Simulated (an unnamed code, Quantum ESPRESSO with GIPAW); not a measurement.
## Solid-state NMR of CdHClO by GIPAW

What would the 1H NMR spectrum of CdHClO look like, and which site gives which line?

Calculated with Quantum ESPRESSO with GIPAW 8.0dev (patched build); DFT, PBEsol, plane-wave PAW (pslibrary 1.0.0 recipes), scalar-relativistic, GIPAW; a patched development version of the program.

## 1. Starting point

Symmetry: P6_3mc, No. 186, hexagonal system. The conventional cell has a = 3.665 Å, b = 3.665 Å, c = 10.230 Å, α = 90.00°, β = 90.00°, γ = 120.00°. Cd has 3 O at 2.27 Å and 3 Cl at 2.70 Å nearest. Cl has 3 H at 2.68 Å and 3 Cd at 2.70 Å nearest. O has 1 H at 0.98 Å and 3 Cd at 2.27 Å nearest. Nearest to H lie 1 O at 0.98 Å. Farther neighbours and most contacts between anions are not listed.

The cell is an entry of the Crystallography Open Database; it need not be the form that is stable at ambient conditions.

This structure had its atoms relaxed beforehand (DFT, PBEsol, plane-wave PAW (pslibrary 1.0.0 recipes), Quantum ESPRESSO with GIPAW), starting from the database entry, since shieldings follow bond lengths closely.

## 2. The SCF step

The shielding is a linear response of the occupied states, which this run provides. It is converged far beyond what an energy needs, since the response uses the wavefunctions themselves. No empty states are asked for: the response is solved without them. The mesh has a spacing of 0.18 Å⁻¹ at most. The PAW files were made with ld1.x from the pslibrary 1.0.0 recipes, with GIPAW reconstruction switched on.

scf.in

```
&control
  calculation = 'scf'
  prefix = 'x'
  outdir = './tmp/'
  pseudo_dir = './'
/
&system
  ibrav = 0
  nat = 8
  ntyp = 4
  ecutwfc = 55
  ecutrho = 640
  nbnd = 26
/
&electrons
  conv_thr = 1.0d-10
  mixing_beta = 0.7
  electron_maxstep = 100
/
ATOMIC_SPECIES
  Cd 112.414 Cd.pbesol-n-kjpaw_psl.1.0.0-gipaw.UPF
  Cl 35.450 Cl.pbesol-n-kjpaw_psl.1.0.0-gipaw.UPF
  O 15.999 O.pbesol-n-kjpaw_psl.1.0.0-gipaw.UPF
  H 1.008 H.pbesol-kjpaw_psl.1.0.0-gipaw.UPF
CELL_PARAMETERS angstrom
  3.66480000 0.00000000 0.00000000
  -1.83240000 3.17380990 0.00000000
  0.00000000 0.00000000 10.23050000
ATOMIC_POSITIONS crystal
  Cd 0.66666667 0.33333333 0.50755627
  Cd 0.33333333 0.66666667 0.00755627
  Cl 0.66666667 0.33333333 0.84335750
  Cl 0.33333333 0.66666667 0.34335750
  O 0.00000000 0.00000000 0.58667908
  O 0.00000000 0.00000000 0.08667908
  H -0.00000000 -0.00000000 0.68281715
  H -0.00000000 -0.00000000 0.18281716
K_POINTS automatic
  11 11 4 0 0 0
```

Command:

```console
$ mpirun -np 4 pw.x -nk 4 -in scf.in > scf.out
```

Log:

```text
[...]
as large as its charge; the limit is 4.5
     Functions over the limit replaced by smooth ones with the moment of the charge, as mend_augmentation asks: 1
     This moves results (see INPUT_PW). Waves and levels in the save fit builds from 8.0dev_s219 on
     using ibrav=0 with symmetry is DISCOURAGED, use correct ibrav instead

     bravais-lattice index     =            0
     lattice parameter (alat)  =       6.9255  a.u.
     unit-cell volume          =     803.0168 (a.u.)^3
     number of atoms/cell      =            8
     number of atomic types    =            4
     number of electrons       =        52.00
     number of Kohn-Sham states=           26
     kinetic-energy cutoff     =      55.0000  Ry
     charge density cutoff     =     640.0000  Ry
     scf convergence threshold =      1.0E-10
     mixing beta               =       0.7000
     number of iterations used =            8  plain     mixing
     Exchange-correlation= SLA-PW-PSX-PSC
                           (   1   4  10   8   0   0   0)
[...]
Cd               12.00   112.41400     Cd( 1.00)
     Cl                7.00    35.45000     Cl( 1.00)
     O                 6.00    15.99900     O ( 1.00)
     H                 1.00     1.00800     H ( 1.00)

     12 Sym. Ops. (no inversion) found ( 6 have fractional translation)
[...]
number of k points=    48
[...]
Dense  grid:   219569 G-vectors     FFT dimensions: (  60,  60, 160)

     Smooth grid:    44275 G-vectors     FFT dimensions: (  36,  36,  96)

     Initial potential from superposition of free atoms

     starting charge      51.9911, renormalised to      52.0000
     Starting wfcs are   36 randomized atomic wfcs

     Self-consistent Calculation

     iteration #  1     ecut=    55.00 Ry     beta= 0.70
     Davidson diagonalization with overlap
     ethr =  1.00E-02,  avg # of iterations =  2.0

     total energy              =    -993.50668945 Ry
     estimated scf accuracy    <       0.86602686 Ry

     iteration #  2     ecut=    55.00 Ry     beta= 0.70
     Davidson diagonalization with overlap
     ethr =  1.67E-03,  avg # of iterations =  6.9

     total energy              =    -993.78775433 Ry
     estimated scf accuracy    <       1.21161712 Ry

     iteration #  3     ecut=    55.00 Ry     beta= 0.70
     Davidson diagonalization with overlap
     ethr =  1.67E-03,  avg # of iterations =  2.2

     total energy              =    -993.73083269 Ry
     estimated scf accuracy    <       0.28418122 Ry

[...]
total energy              =    -994.01678603 Ry
[...]
iteration # 39     ecut=    55.00 Ry     beta= 0.70
     Davidson diagonalization with overlap
     ethr =  1.54E-12,  avg # of iterations =  1.9

     total energy              =    -994.01678603 Ry
     estimated scf accuracy    <          5.9E-10 Ry

     iteration # 40     ecut=    55.00 Ry     beta= 0.70
     Davidson diagonalization with overlap
     ethr =  1.13E-12,  avg # of iterations =  4.9

     End of self-consistent calculation
     [one-electron energies left out]

!    total energy              =    -994.01678603 Ry
     total all-electron energy =    -24514.335790 Ry
     estimated scf accuracy    <          7.9E-12 Ry

     The total energy is the sum of the following terms:
     one-electron contribution =    -108.98709005 Ry
     hartree contribution      =      94.45947723 Ry
     xc contribution           =     -82.97825957 Ry
     ewald contribution        =    -228.60543236 Ry
     one-center paw contrib.   =    -667.90548128 Ry

     convergence has been achieved in  40 iterations
[...]
JOB DONE.
```

The job ended after 4.4 min (4 MPI ranks of Arm Neoverse V1, shared host; peak memory 1.4 GiB).

It converged in 40 cycles to an estimated accuracy of 8e-12 Ry, on 48 irreducible k-points.

## 3. GIPAW: job nmr

The job finds the current that a weak uniform field induces (applied as a long wave, q_gipaw) and the field that this current makes at each nucleus. On atoms with p or d valence electrons much of the paramagnetic part arises close to the nucleus, where the PAW partial waves rebuild the true states. pawproj makes the reconstruction use the PAW data sets' own projectors.

nmr.in

```
&inputgipaw
  job = 'nmr'
  prefix = 'x'
  tmp_dir = './tmp/'
  restart_mode = 'from_scratch'
  verbosity = 'low'
  q_gipaw = 0.01
  spline_ps = .true.
  conv_threshold = 1.0d-11
  use_nmr_macroscopic_shape = .false.
  pawproj(1) = .true.
  pawproj(2) = .true.
  pawproj(3) = .true.
  pawproj(4) = .true.
/
```

Command:

```console
$ mpirun -np 4 gipaw.x -in nmr.in > nmr.out
```

Log:

```text
[banner, memory and clock lines left out]
[a note of our patched build left out]

     Parallelizing q-star over 1 images

     IMPORTANT: XC functional enforced from input :
     Exchange-correlation= PBESOL
                           (   1   4  10   8   0   0   0)
     Any further DFT definition will be discarded
     Please, verify this is what you really want

     In Cd.pbesol-n-kjpaw_psl.1.0.0-gipaw.UPF the largest augmentation function (projectors 1 and 4, L = 1) is 11.6 times
     as large as its charge; the limit is 4.5
     Functions over the limit replaced by smooth ones with the moment of the charge, as in the saved run: 1

[...]
projs nearly linearly dependent: l=0  n1,n2= 1, 2  s=  0.99970544
[...]
WARNING: some symmetry operations do not permute x, y and z, so the susceptibility and the shape term are
     wrong: all shieldings move alike (in wurtzite BN nosym gave 13 and 6 ppm more at 3 and 6 points an axis).
     Run pw.x with nosym, and raise the mesh until the susceptibility stays

     alpha_pv=     35.6093 eV

     spline_ps is .false., expect some extrapolation errors

     q-space interpolation up to    66.00 Rydberg

     GIPAW job: nmr
     NMR macroscopic correction: no
[...]
Computing the magnetic susceptibility     isolve=0    ethr=  0.1000E-10
     Starting from scratch
     k-point #    1 of    48      pool #  1    cpu time:       2.4
[...]
End of magnetic susceptibility calculation

     f-sum rule (1st term):
           -46.5149          0.0000          0.0000
             0.0000        -46.5149          0.0000
             0.0000          0.0000        -46.5735

     f-sum rule (2nd term):
            -0.6656          0.0000          0.0000
             0.0000         -0.6656          0.0000
             0.0000          0.0000         -0.6068

     f-sum rule (should be   -47.1804):
           -47.1806          0.0000          0.0000
             0.0000        -47.1806          0.0000
             0.0000          0.0000        -47.1803

[... susceptibilities left out ...]
     Contributions to the NMR chemical shifts: -------------------------------

     Macroscopic shape contribution in ppm:                    0.00
             0.0000          0.0000          0.0000
             0.0000          0.0000          0.0000
             0.0000          0.0000          0.0000

     Core contribution in ppm:

     Atom  1  Cd  pos: (  0.500000  0.288675  1.416873)  core sigma:        4798.95
     Atom  2  Cd  pos: ( -0.000000  0.577350  0.021094)  core sigma:        4798.95
     Atom  3  Cl  pos: (  0.500000  0.288675  2.354281)  core sigma:        1049.87
     Atom  4  Cl  pos: ( -0.000000  0.577350  0.958502)  core sigma:        1049.87
     Atom  5  O   pos: (  0.000000  0.000000  1.637748)  core sigma:         270.50
     Atom  6  O   pos: (  0.000000  0.000000  0.241970)  core sigma:         270.50
     Atom  7  H   pos: (  0.000000  0.000000  1.906123)  core sigma:           0.00
     Atom  8  H   pos: (  0.000000  0.000000  0.510345)  core sigma:           0.00

     Bare contribution in ppm:

     Atom  1  Cd  pos: (  0.500000  0.288675  1.416873)  bare sigma:          68.33
[...]
Atom  2  Cd  pos: ( -0.000000  0.577350  0.021094)  bare sigma:          68.33
[...]
Atom  3  Cl  pos: (  0.500000  0.288675  2.354281)  bare sigma:          59.05
[...]
Atom  4  Cl  pos: ( -0.000000  0.577350  0.958502)  bare sigma:          59.05
[...]
Atom  5  O   pos: (  0.000000  0.000000  1.637748)  bare sigma:          51.35
[...]
Atom  6  O   pos: (  0.000000  0.000000  0.241970)  bare sigma:          51.35
[...]
Atom  7  H   pos: (  0.000000  0.000000  1.906123)  bare sigma:          13.98
[...]
Atom  8  H   pos: (  0.000000  0.000000  0.510345)  bare sigma:          13.98
[...]
Diamagnetic contribution in ppm:

     Atom  1  Cd  pos: (  0.500000  0.288675  1.416873)  dia sigma:          90.62
[...]
Atom  2  Cd  pos: ( -0.000000  0.577350  0.021094)  dia sigma:          90.62
[...]
Atom  3  Cl  pos: (  0.500000  0.288675  2.354281)  dia sigma:          -8.09
[...]
Atom  4  Cl  pos: ( -0.000000  0.577350  0.958502)  dia sigma:          -8.09
[...]
Atom  5  O   pos: (  0.000000  0.000000  1.637748)  dia sigma:          17.50
[...]
Atom  6  O   pos: (  0.000000  0.000000  0.241970)  dia sigma:          17.50
[...]
Atom  7  H   pos: (  0.000000  0.000000  1.906123)  dia sigma:           0.99
[...]
Atom  8  H   pos: (  0.000000  0.000000  0.510345)  dia sigma:           0.99
[...]
Paramagnetic contribution in ppm:

     Atom  1  Cd  pos: (  0.500000  0.288675  1.416873)  para sigma:        1206.31
[...]
Atom  2  Cd  pos: ( -0.000000  0.577350  0.021094)  para sigma:        1206.31
[...]
Atom  3  Cl  pos: (  0.500000  0.288675  2.354281)  para sigma:        -505.51
[...]
Atom  4  Cl  pos: ( -0.000000  0.577350  0.958502)  para sigma:        -505.51
[...]
Atom  5  O   pos: (  0.000000  0.000000  1.637748)  para sigma:          73.03
[...]
Atom  6  O   pos: (  0.000000  0.000000  0.241970)  para sigma:          73.03
[...]
Atom  7  H   pos: (  0.000000  0.000000  1.906123)  para sigma:           0.00
[...]
Atom  8  H   pos: (  0.000000  0.000000  0.510345)  para sigma:           0.00
[...]
Paramagnetic US occ-occ contribution in ppm:

     Atom  1  Cd  pos: (  0.500000  0.288675  1.416873)  para_oo sigma:          -4.62
[...]
Atom  2  Cd  pos: ( -0.000000  0.577350  0.021094)  para_oo sigma:          -4.62
[...]
Atom  3  Cl  pos: (  0.500000  0.288675  2.354281)  para_oo sigma:          -5.03
[...]
Atom  4  Cl  pos: ( -0.000000  0.577350  0.958502)  para_oo sigma:          -5.03
[...]
Atom  5  O   pos: (  0.000000  0.000000  1.637748)  para_oo sigma:          -2.67
[...]
Atom  6  O   pos: (  0.000000  0.000000  0.241970)  para_oo sigma:          -2.67
[...]
Atom  7  H   pos: (  0.000000  0.000000  1.906123)  para_oo sigma:           0.00
[...]
Atom  8  H   pos: (  0.000000  0.000000  0.510345)  para_oo sigma:           0.00
[...]
Paramagnetic US L_R Q_R contribution in ppm:

     Atom  1  Cd  pos: (  0.500000  0.288675  1.416873)  para_lq sigma:       -2625.64
[...]
Atom  2  Cd  pos: ( -0.000000  0.577350  0.021094)  para_lq sigma:       -2625.64
[...]
Atom  3  Cl  pos: (  0.500000  0.288675  2.354281)  para_lq sigma:         151.73
[...]
Atom  4  Cl  pos: ( -0.000000  0.577350  0.958502)  para_lq sigma:         151.73
[...]
Atom  5  O   pos: (  0.000000  0.000000  1.637748)  para_lq sigma:        -215.11
[...]
Atom  6  O   pos: (  0.000000  0.000000  0.241970)  para_lq sigma:        -215.11
[...]
Atom  7  H   pos: (  0.000000  0.000000  1.906123)  para_lq sigma:           0.00
[...]
Atom  8  H   pos: (  0.000000  0.000000  0.510345)  para_lq sigma:           0.00
[...]
Total NMR chemical shifts in ppm: ---------------------------------------
     (adopting the Simpson convention for anisotropy and asymmetry)-----------

     Atom  1  Cd  pos: (  0.500000  0.288675  1.416873)  Total sigma:        3533.94
          3602.8333          0.0000         -0.0000
             0.0000       3602.8333          0.0000
            -0.0000          0.0000       3396.1602

     Cd      1    anisotropy:   -206.67    eta:    0.0000
[...]
Atom  2  Cd  pos: ( -0.000000  0.577350  0.021094)  Total sigma:        3533.94
[... its tensor is left out ...]
     Atom  3  Cl  pos: (  0.500000  0.288675  2.354281)  Total sigma:         742.02
           736.9266         -0.0000         -0.0000
            -0.0000        736.9266          0.0000
            -0.0000          0.0000        752.1987

     Cl      3    anisotropy:     15.27    eta:    0.0000
[...]
Atom  4  Cl  pos: ( -0.000000  0.577350  0.958502)  Total sigma:         742.02
[... its tensor is left out ...]
     Atom  5  O   pos: (  0.000000  0.000000  1.637748)  Total sigma:         194.59
           190.7520         -0.0000          0.0000
             0.0000        190.7520         -0.0000
             0.0000         -0.0000        202.2772

     O       5    anisotropy:     11.53    eta:    0.0000
[...]
Atom  6  O   pos: (  0.000000  0.000000  0.241970)  Total sigma:         194.59
[... its tensor is left out ...]
     Atom  7  H   pos: (  0.000000  0.000000  1.906123)  Total sigma:          14.97
             8.0666         -0.0000         -0.0000
            -0.0000          8.0666          0.0000
             0.0000          0.0000         28.7878

     H       7    anisotropy:     20.72    eta:    0.0000
[...]
Atom  8  H   pos: (  0.000000  0.000000  0.510345)  Total sigma:          14.97
[... its tensor is left out ...]
```

It took 26 min on 4 MPI ranks; peak memory 0.92 GiB; 1.8 h of CPU time.

The f-sum rule is met to 2.0e-4 of 47.2 (4.2e-4 %). Converged shieldings require that this miss be small, but a small miss does not prove them. gipaw.x warns that with these symmetry operations the susceptibility and the shape term are unreliable; the other terms are not touched. This build smooths some augmentation functions of the files as it reads them, which, it says, moves results; by how much was not measured here.

From the symmetric part of each tensor, with principal values σ11 ≤ σ22 ≤ σ33: σ_iso is their mean, the span is σ33 − σ11 and the skew 3(σ_iso − σ22)/span. (gipaw.x prints an anisotropy in another convention.)

```
site  atom no.  atoms in cell  σ_iso (ppm)  span (ppm)   skew
  Cd         1              2         3534         207  -1.00
  Cl         3              2        742.0        15.3   1.00
   O         5              2        194.6        11.5   1.00
   H         7              2        14.97       20.72   1.00
```

The macroscopic shape term is switched off. For a spherical sample the valence susceptibility of this run would add about 10 ppm to every site, a rough estimate, since the susceptibility converges slowly and lacks part of the PAW terms, above all in hexagonal and trigonal cells. Differences within the crystal don't depend on it, but shieldings of different compounds can't be compared to better than a few ppm without it.

An axis of order three or more runs through Cd, Cl, O and H, so two principal values coincide and the skew is ±1. In this run the largest span among the lighter atoms is that of H (site symmetry 3m), with principal values 8.07, 8.07 and 28.79 ppm. On O the most shielded direction lies along its short bond to H: a field along the bond can't mix the bonding orbital with those across it, so the paramagnetic term is smallest there. On H the most shielded direction lies along its short bond to O.

How the isotropic values are made up (ppm). The core part is that of the free atom's core; bare is the current of the smooth valence states; the last two are what the PAW spheres add to the diamagnetic and the paramagnetic current:

```
site    core  bare  reconstruction, dia  reconstruction, para
  Cd  4798.9  68.3                 90.6               -1423.9
  Cl  1049.9  59.1                 -8.1                -358.8
   O   270.5  51.3                 17.5                -144.8
   H     0.0  14.0                  1.0                   0.0
```

(Continued in part 2 of 2.)

[Banner, clock, file and message-heading lines were taken out of the pw.x and gipaw.x logs.]

[Logs are printed without paths, hosts, clocks, repeated set-up lines and the standing remarks that a program may print on its own settings, such as how far it seeks lower states.]

[Hosts, paths, dates, database ids (printed as entryN), source tags and the programs' standing remarks are cut or masked in the printed files.]

[Where no reference line passes its bar on scatter, no shift is given, so a measured shift of this compound may stand uncompared.]
